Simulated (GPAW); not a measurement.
# Angle-resolved view of monolayer T-TaS2, strain +3 %, part 2 of 3

How far below the vacuum do the levels of monolayer T-TaS2, strain +3 % lie, and where along the normal do they sit? The plain 1×1 cell leaves out the charge-density wave that the real sheet forms. Spin–orbit coupling is left out of the bands unless a step names it.

GPAW 26.7.0; DFT, PBEsol, PAW datasets of GPAW, plane waves, scalar-relativistic.

So far, work function, upper face (eV): step 2 (relaxing the atoms) 4.93.

## (3) Bands by layer

The main run: bands along the zone's path, the DOS and the planar potential.

The input, run.py:

```python
import json
import numpy as np
from ase import Atoms
from ase.parallel import paropen
from gpaw import GPAW, PW, FermiDirac, Mixer, MixerDif, setup_paths

setup_paths.insert(0, '.')
atoms = Atoms(['S', 'Ta', 'S'],
              cell=[[3.4505, 0.0, 0.0], [-1.72525, 2.988221, 0.0], [0.0, 0.0, 17.93]],
              scaled_positions=[[0.333333, 0.666667, 0.581951], [-0.0, 0.0, 0.5], [0.666667, 0.333333, 0.418049]],
              pbc=(True, True, True),
              magmoms=[0.0, -0.6, 0.0])
params = dict(mode=PW(420),
              xc='PBEsol',
              kpts={'size': (12, 12, 1), 'gamma': True},
              occupations=FermiDirac(0.02),
              nbands=-8,
              maxiter=200,
              txt='gs.txt',
              mixer=MixerDif(0.05, 8, 80))
atoms.calc = calc = GPAW(**params)
atoms.get_potential_energy()
ef = calc.get_fermi_level()
nk, ns = len(calc.get_ibz_k_points()), calc.get_number_of_spins()
out = dict(free=atoms.get_potential_energy(force_consistent=True), ef=ef, nel=calc.get_number_of_electrons(), cell=atoms.cell[:], frac=atoms.get_scaled_positions(wrap=False),
           eig=[[calc.get_eigenvalues(k, s) for k in range(nk)] for s in range(ns)], forces=atoms.get_forces(apply_constraint=False), moments=atoms.get_magnetic_moments())
out['v'] = calc.get_electrostatic_potential().mean(axis=(0, 1))
out['site_potential'] = calc.get_atomic_electrostatic_potentials()
dos = calc.dos(shift_fermi_level=False)
e = ef + np.arange(-30, 12, 0.05)
out['e'], out['dos'] = e - ef, dos.raw_dos(e, width=0.12)
kpts = [[0.333333, 0.333333, 0.0], [0.316667, 0.316667, 0.0], [0.3, 0.3, 0.0], [0.283333, 0.283333, 0.0], ..., [0.35, 0.3, 0.0]]  # list cut here
bands = calc.fixed_density(kpts=kpts, symmetry='off', txt='bands.txt', convergence={'bands': -2})
out['band_e'] = [[bands.get_eigenvalues(k, s) for k in range(len(kpts))] for s in range(ns)]
bands.write('bands.gpw', mode='all')
with paropen('out.json', 'w') as f:
    json.dump(out, f, default=lambda a: a.tolist())
```

Launch:

```console
$ gpaw-setup -f PBEsol S > setup.log
$ gpaw-setup -f PBEsol Ta > setup.log
$ OMP_NUM_THREADS=1 mpirun -n 4 gpaw python run.py > run.log
```

Numbers of over 12 decimals in the logs are rounded to 6 here.

Output:

```text
__  _  _
 | _ |_)|_||  |
 |__||  | ||/\| - 26.7.0

units:  Angstrom and eV
cores:  4
OpenMP: True

Versions:

Paths:

Git-hashes:

OMP_NUM_THREADS: 1

Environment variables:
  GPAW_CPUPY:          False
  GPAW_DEBUG:          False
  GPAW_MPI_BACKEND:    cgpaw
  GPAW_MPI_OPTIONS:    None
  GPAW_NO_C_EXTENSION: False
  GPAW_NO_GPU_MPI:     False
  GPAW_TRACE:          False
  GPAW_USE_GPUS:       False

Input parameters:
  mode=PW(ecut=420.0),
  kpts=MonkhorstPack(size=(12, 12, 1), gamma=True),
  maxiter=200,
  mixer=Pulay(name='pulay', nmaxold=8, beta=0.05, weight=80, sigma=0.015, g_ss=None),
  nbands=-8,
  occupations=Occupations(name='fermi-dirac', width=0.02, fixmagmom=False),
  xc=XC(name='PBEsol')

Diagonalizing LCAO Hamiltonian
Converting LCAO to pw mode

         S

       Ta
            S

Atoms  # Å, Bohr magnetons
|   | symbol |         x |        y |         z |    initial magnetic moments |
|---|--------|-----------|----------|-----------|-----------------------------|
| 0 |      S | -0.000002 | 1.992148 | 10.434381 | ( 0.0000,  0.0000,  0.0000) |
| 1 |     Ta |  0.000000 | 0.000000 |  8.965000 | ( 0.0000,  0.0000, -0.6000) |
| 2 |      S |  1.725252 | 0.996073 |  7.495619 | ( 0.0000,  0.0000,  0.0000) |

Unit cell  # Å
| periodic |         x |        y |         z |   lengths |     angles |
|----------|-----------|----------|-----------|-----------|------------|
|      yes |  3.450500 | 0.000000 |  0.000000 |  3.450500 |  90.000000 |
|      yes | -1.725250 | 2.988221 |  0.000000 |  3.450500 |  90.000000 |
|      yes |  0.000000 | 0.000000 | 17.930000 | 17.930000 | 119.999997 |

Number of symmetries: 2
Symmetry operations  # r_c * U_cc + t_c -> r_c
|   | kind |            matrix            |
|---|------|------------------------------|
| 0 |  E   |  1, 0, 0,  0, 1, 0,  0, 0, 1 |
| 1 |  i   | -1, 0, 0,  0,-1, 0,  0, 0,-1 |

BZ-sampling:
  Number of BZ points: 144
  Number of IBZ points: 74

  Monkhorst-Pack size: [12, 12, 1]
  Monkhorst-Pack shift: [0.041667, 0.041667, 0.0]

K-points  # in reciprocal-cell coordinates
|     |                                coordinates |     weight |
|-----|--------------------------------------------|------------|
|   0 | ( -0.00000000,  -0.00000000,   0.00000000) | 0.00694444 |
|   1 | ( -0.00000000,   0.08333333,   0.00000000) | 0.01388889 |
|   2 | ( -0.00000000,   0.16666667,   0.00000000) | 0.01388889 |
|   3 | ( -0.00000000,   0.25000000,   0.00000000) | 0.01388889 |
|   4 | ( -0.00000000,   0.33333333,   0.00000000) | 0.01388889 |
|   5 | ( -0.00000000,   0.41666667,   0.00000000) | 0.01388889 |
|   6 | ( -0.00000000,   0.50000000,   0.00000000) | 0.00694444 |
|   7 | (  0.08333333,  -0.41666667,   0.00000000) | 0.01388889 |
|   8 | (  0.08333333,  -0.33333333,   0.00000000) | 0.01388889 |
|   9 | (  0.08333333,  -0.25000000,   0.00000000) | 0.01388889 |
| ... |                                            |            |
|  73 | (  0.50000000,   0.50000000,   0.00000000) | 0.00694444 |

Plane wave coefficients: 3646
Cutoff: 420.0 eV

Spin-components: 2 (collinear spins)
Bands:           21
Projectors:      16
Spin-degeneracy: 1
Datatype:        complex128

  Storage: CPU
  Wave functions: 177_180_864 bytes (44_295_216 per core)
  Projectors: 97_027_616 bytes (24_256_904 per core)

Parallelization:
  kpt:    4
  domain: 1
  band:   1

Density:
  Valence electrons: 25.0
  Components: 2
  Grid points: [18 18 90]
  Charge: 0.0  # |e|

Potential:
  Grid points: [18 18 90]

species:
  S:
    name:    Sulfur
    Z:       16.0
    valence: 6
    core:    10
    charge:  0.0  # [|e|]
    compensation charges:
      type: gauss
      rc: 0.24  # [Å]
      lmax: 2
    cutoffs:
      filter: 1.77  # [Å]
      core: 1.66  # [Å]
    projectors
    | kind |    occ | energy [eV] | rcut [Å] |
    |------|--------|-------------|----------|
    |   3s |  2.000 |     -17.192 |    0.974 |
    |   3p |  4.000 |      -6.978 |    0.979 |
    |    s |        |      10.020 |    0.974 |
    |    p |        |      20.234 |    0.979 |
    |    d |        |       0.000 |    0.900 |

    Using partial waves for S as LCAO basis

  Ta:
    name:    Tantalum
    Z:       73.0
    valence: 13
    core:    60
    charge:  0.0  # [|e|]
    compensation charges:
      type: gauss
      rc: 0.42  # [Å]
      lmax: 2
    cutoffs:
      filter: 2.36  # [Å]
      core: 3.45  # [Å]
    projectors
    | kind |    occ | energy [eV] | rcut [Å] |
    |------|--------|-------------|----------|
    |   5s |  2.000 |     -72.818 |    1.365 |
    |   6s |  2.000 |      -5.457 |    1.365 |
    |   5p |  6.000 |     -39.444 |    1.349 |
    |   6p |  0.000 |      -1.369 |    1.349 |
    |   5d |  3.000 |      -3.632 |    1.307 |
    |    d |        |      23.579 |    1.307 |

    Using partial waves for Ta as LCAO basis

Reference energy: -445726.538969  # eV

eigensolver:
  PPCG
  Converge bands: occupied
  niter=2

density mixing:
  Pulay-Mixer
  Linear mixing parameters: 0.05
  Old densities: 8
  Fourier metric: weight=80, sigma=0.015

occupation numbers:
  Fermi-Dirac:
    width: 0.0200  # eV

poisson solver:
  ecut: 3360.0  # eV

xc functional:
  name: PBEsol with 2 nearest neighbor stencil

Initialization done in: 1.708 s

convergence criteria:
- Maximum [total energy] change in last 3 cyles: 0.0005 eV / valence electron
- Maximum integral of absolute [dens]ity change: 0.0001 electrons / valence electron
- Maximum integral of absolute [eigenst]ate change: 4e-08 eV^2 / valence electron
maximum number of iterations: 200

SCF iterations
|iter     |     time |      energy | eigst |  dens |  magmom |
|---------|----------|-------------|-------|-------|---------|
|iter:   1|       0s |  -22.945202 | +0.21 |       |  -0.5989|
|iter:   2|       5s |  -22.850698 | -1.20 | -1.03 |  -0.5792|
|iter:   3|      10s |  -22.474344 | -1.47 | -1.07 |  -0.4800|
|iter:   4|      14s |  -22.442666 | -2.51 | -1.29 |  -0.4422|
|iter:   5|      19s |  -22.417982 | -2.01 | -1.36 |  -0.3007|
|iter:   6|      23s |  -22.416624 | -3.06 | -1.64 |  -0.1857|
|iter:   7|      28s |  -22.417839c| -3.90 | -2.10 |  -0.1495|
|iter:   8|      32s |  -22.418463c| -3.93 | -2.32 |  -0.1142|
|iter:   9|      37s |  -22.418397c| -4.42 | -2.52 |  -0.1062|
|iter:  10|      41s |  -22.418448c| -5.20 | -2.72 |  -0.1007|
|iter:  11|      45s |  -22.418546c| -5.05 | -2.78 |  -0.0753|
|iter:  12|      50s |  -22.418546c| -6.23 | -3.11 |  -0.0769|
|iter:  13|      54s |  -22.418502c| -5.09 | -3.09 |  -0.0508|
|iter:  14|      59s |  -22.418481c| -5.95 | -3.38 |  -0.0440|
|iter:  15|      63s |  -22.418461c| -6.18 | -3.43 |  -0.0369|
|iter:  16|      67s |  -22.418421c| -5.25 | -3.44 |  -0.0095|
|iter:  17|      72s |  -22.418435c| -6.06 | -3.58 |  -0.0209|
|iter:  18|      76s |  -22.418429c| -7.00 | -3.68 |  -0.0169|
|iter:  19|      80s |  -22.418422c| -5.82 | -3.69 |  -0.0017|
|iter:  20|      85s |  -22.418422c| -7.04 | -3.86 |  +0.0003|
|iter:  21|      89s |  -22.418423c| -6.93 | -4.03c|  -0.0037|
|iter:  22|      94s |  -22.418423c| -6.75 | -4.12c|  +0.0032|
|iter:  23|      98s |  -22.418423c| -6.84 | -4.54c|  -0.0022|
|iter:  24|     100s |  -22.418423c| -7.66c| -4.79c|  -0.0022|

Converged in 24 steps
SCF loop duration: 103.943 s (4.331 s/step)
Energy contributions relative to reference atoms: (reference = -445726.538969)

Energy contributions:
  Kinetic:          12.983013
  Coulomb:         -16.208306
  Zero:             -0.155525
  External:          0.000000
  Xc:              -19.035940
  Entropy:          -0.003329
  Spinorbit:         0.000000
  ----------------------------
  Free energy:     -22.420088
  Extrapolated:    -22.418423

dipole moment: (-6.208138, -10.752811, -0.000009)  # |e|*Ang

Total magnetic moment: (0.000000, 0.000000, -0.002183)

Local magnetic moments
|        x |        y |         z |
|----------|----------|-----------|
| 0.000000 | 0.000000 | -0.000065 |  # S    0
| 0.000000 | 0.000000 | -0.001459 |  # Ta   1
| 0.000000 | 0.000000 | -0.000065 |  # S    2

Fermi level: -1.052
Eigenvalues  # (at kpt = [-0.000, -0.000, 0.000])
| band index |      eig [eV] | occ [0-1] |      eig [eV] | occ [0-1] |
|------------|---------------|-----------|---------------|-----------|
|          0 |       -69.875 |     1.000 |       -69.875 |     1.000 |
|        ... |               |           |               |           |
|          6 |        -7.084 |     1.000 |        -7.084 |     1.000 |
|          7 |        -5.247 |     1.000 |        -5.247 |     1.000 |
|          8 |        -5.247 |     1.000 |        -5.247 |     1.000 |
|          9 |        -3.503 |     1.000 |        -3.503 |     1.000 |
|         10 |        -2.071 |     1.000 |        -2.071 |     1.000 |
|         11 |        -2.071 |     1.000 |        -2.071 |     1.000 |
|         12 |        -1.151 |     0.993 |        -1.152 |     0.994 |
|         13 |        -1.151 |     0.993 |        -1.152 |     0.994 |
|         14 |        -0.422 |     0.000 |        -0.423 |     0.000 |
|         15 |         2.962 |     0.000 |         2.962 |     0.000 |
|         16 |         2.962 |     0.000 |         2.962 |     0.000 |
|         17 |         3.276 |     0.000 |         3.276 |     0.000 |
|         18 |         3.710 |     0.000 |         3.710 |     0.000 |
|         19 |         4.161 |     0.000 |         4.161 |     0.000 |
|         20 |         4.282 |     0.000 |         4.282 |     0.000 |

No gap
No difference between direct/indirect transitions

Forces  # eV/Ang
|        x |        y |        z |
|----------|----------|----------|
|  0.00003 | -0.00001 |  0.14754 |  # S    0
|  0.00000 |  0.00000 |  0.00000 |  # Ta   1
| -0.00003 |  0.00001 | -0.14754 |  # S    2

Force computation time: 0.227  # s

timing:  # [seconds]
  Total:  157.964  # ━━━━━━━━━━━━━━━━━━━━━━━━━━━━━━━━━━━━━━━━━━━━━━━━━━━━━━━━
  Init:     1.371  # ╸
  SCF:    103.943  # ━━━━━━━━━━━━━━━━━━━━━━━━━━━━━━━━━━━━━
  Forces:   0.227  #

Max RSS: 329.402  # MiB
```

Wall time 2.7 min (4 MPI ranks of Arm Neoverse V2, shared host).

This step gave:

```
free energy               : -22.42 eV
Fermi energy              : -1.052 eV
site moments              : 0, -0.001, 0 μB
absolute magnetization    : 0 μB
work function, upper face : 5.112 eV
work function, lower face : 5.112 eV
DOS at the Fermi level    : 1.645 states/eV/cell
```

A(k,E), total, spin up over k along the path and E. Zero: Fermi level.

Ten even steps from '0' (0.02 eV⁻¹) to '9' (4.19 eV⁻¹), each cell a mean:
```
331000322357775333451000033333
003333355430002333200000000000
000000000000000000000000000000
002333310000000000013455543100
641000132000000013554322234676
234321001320001454200000000012
233444444333334410000000000232
000002333467675310000000003100
000000000001210023321000120000
000000000004750000012333200000
000000011144035310000000000000
000003334762015666643333100000
001330023302320200134444542000
443102333000000030000011133344
777776421000000024322211125777
002443233356665322445666654300
132002323320001333343334332231
954467553100000024421000001359
133310001333333310022000000231
000000000000000000001321233100
000000000000000000000012100000
000000000000000000000000000000
```
Columns: k along the path (Å⁻¹) from 0 to 2.87; rows upwards: E (eV) from -7.7 to 4.10.

A(k,E), total, spin dn over k along the path and E. Zero: Fermi level.

Ten even steps from '_' (0.02 eV⁻¹) to '@' (4.19 eV⁻¹), each cell a mean:
```
----..______--::::--++######++------==++..________----------
____----------++++==--______::--------______________________
____________________________________________________________
____::--------..______________________..--==++++++==--..____
**==..______..--::______________..--++++==--::::::--==**##**
::--==--::..____..--::______..==++==::__________________..::
::----============----------====..____________________::--::
__________::------==**##**##++--..__________________--..____
______________________..::..____::----::..______..::________
______________________==##++__________..::------::__________
______________......====__--++--..__________________________
__________------==##**::__..++**##****==--------..__________
____..----____::----__::--::__::____..--========++==::______
====--..__::------______________--__________......------====
##########**==::..______________::==--::::::......::++######
____::====--::------++******++--::::====++********++==--____
..--::____::--::----::______..--------==------==----::::--..
@@++====**##**++--..____________::====::..__________..--++@@
..------..______..--------------..____::::____________::--..
________________________________________..--::..::----..____
____________________________________________..::..__________
____________________________________________________________
```
Columns: k along the path (Å⁻¹) from 0 to 2.87; rows upwards: E (eV) from -7.7 to 4.10.

A(k,E), top over k along the path and E. Zero: Fermi level.

Ten even steps from '_' (0.01 eV⁻¹) to '@' (2.42 eV⁻¹), each cell a mean:
```
--::..______::::::==++%%%%%%**==----====..________----------
____::--------++++==--______::------::______________________
____________________________________________________________
__________....________________________......________________
==::__________::::________________::----..__________..::--==
..::::::::..____..::::______..--==::..____________________..
__....::::--------::::--------::..____________________....__
__________..::::::::----::----::..__________________::..____
________________________..______..::::..________..::________
______________________++@@**__________..::::::::..__________
______________......++==..--++--..__________________________
________..====--==####::__..++**######++--------..__________
____..==--..__::----__::--::..--____..--++++====**++::..____
++++==..__::------______________--__________......======++++
%%########**==::..______________::==::::::::......::**%%%%%%
____::====--::--::::--========::::::====++********++==--____
..----____::--..::::..______..::::::--==--==========--::--..
@@++--==****++++--..____________::----....__________..--++@@
..------..______..::----::------..____::::____________::--..
________________________________________..--::..::----..____
______________________________________________....__________
____________________________________________________________
```
Columns: k along the path (Å⁻¹) from 0 to 2.87; rows upwards: E (eV) from -7.7 to 4.10.

A(k,E), middle over k along the path and E. Zero: Fermi level.

Values in eV⁻¹, 12 rows by 16 columns, each cell a mean:
```
0.65 0.56 0.45 0.80 0.99 0.98 0.93 0.96 0.87 0.95 0.60 0.10 0.10 0.34 0.57 0.65
0.11 0.47 1.14 0.49 0.11 0.06 0.03 0.04 0.17 0.15 0.20 0.98 1.48 1.11 0.23 0.10
1.92 1.53 0.46 0.67 0.65 0.16 0.04 0.06 0.39 1.35 1.85 1.63 1.54 1.75 2.30 1.94
1.14 1.21 1.43 1.26 1.11 1.19 0.54 0.92 1.02 0.29 0.08 0.06 0.06 0.07 0.57 1.08
0.05 0.05 0.09 0.26 0.41 0.76 1.80 1.20 0.71 0.67 0.50 0.23 0.18 0.51 0.25 0.05
0.02 0.02 0.03 0.06 0.11 0.33 0.33 0.40 0.21 0.10 0.19 0.39 0.44 0.08 0.03 0.02
0.04 0.11 0.25 0.25 0.55 0.58 0.37 0.42 0.59 0.56 0.58 0.49 0.43 0.31 0.08 0.04
1.09 0.73 0.43 0.64 0.34 0.09 0.10 0.09 0.21 0.20 0.12 0.22 0.29 0.44 0.82 1.09
0.19 0.67 0.89 0.54 0.66 1.26 1.37 1.35 0.96 0.74 0.92 0.97 1.07 0.98 0.72 0.20
0.99 0.74 0.94 1.22 1.22 0.37 0.12 0.17 0.89 1.26 0.73 0.30 0.14 0.23 0.36 0.93
0.07 0.17 0.06 0.04 0.09 0.53 0.71 0.68 0.25 0.06 0.26 0.47 0.38 0.41 0.39 0.11
0.01 0.01 0.01 0.01 0.01 0.02 0.02 0.02 0.02 0.01 0.01 0.03 0.10 0.06 0.02 0.01
```
Columns: k along the path (Å⁻¹) from 0 to 2.87; rows upwards: E (eV) from -7.7 to 4.10.

[end of part 2 of 3]

[Logs are printed without paths, hosts, clocks, repeated set-up lines and the standing remarks that a program may print on its own settings, such as how far it seeks lower states.]

[Hosts, paths, dates, database ids (printed as entryN), source tags and the programs' standing remarks are cut or masked in the printed files.]

[Maps of the electrostatic potential energy from the unnamed code leave out the sawtooth potential of an applied field or a dipole correction, so their vacuum need not be flat; work functions include it.]
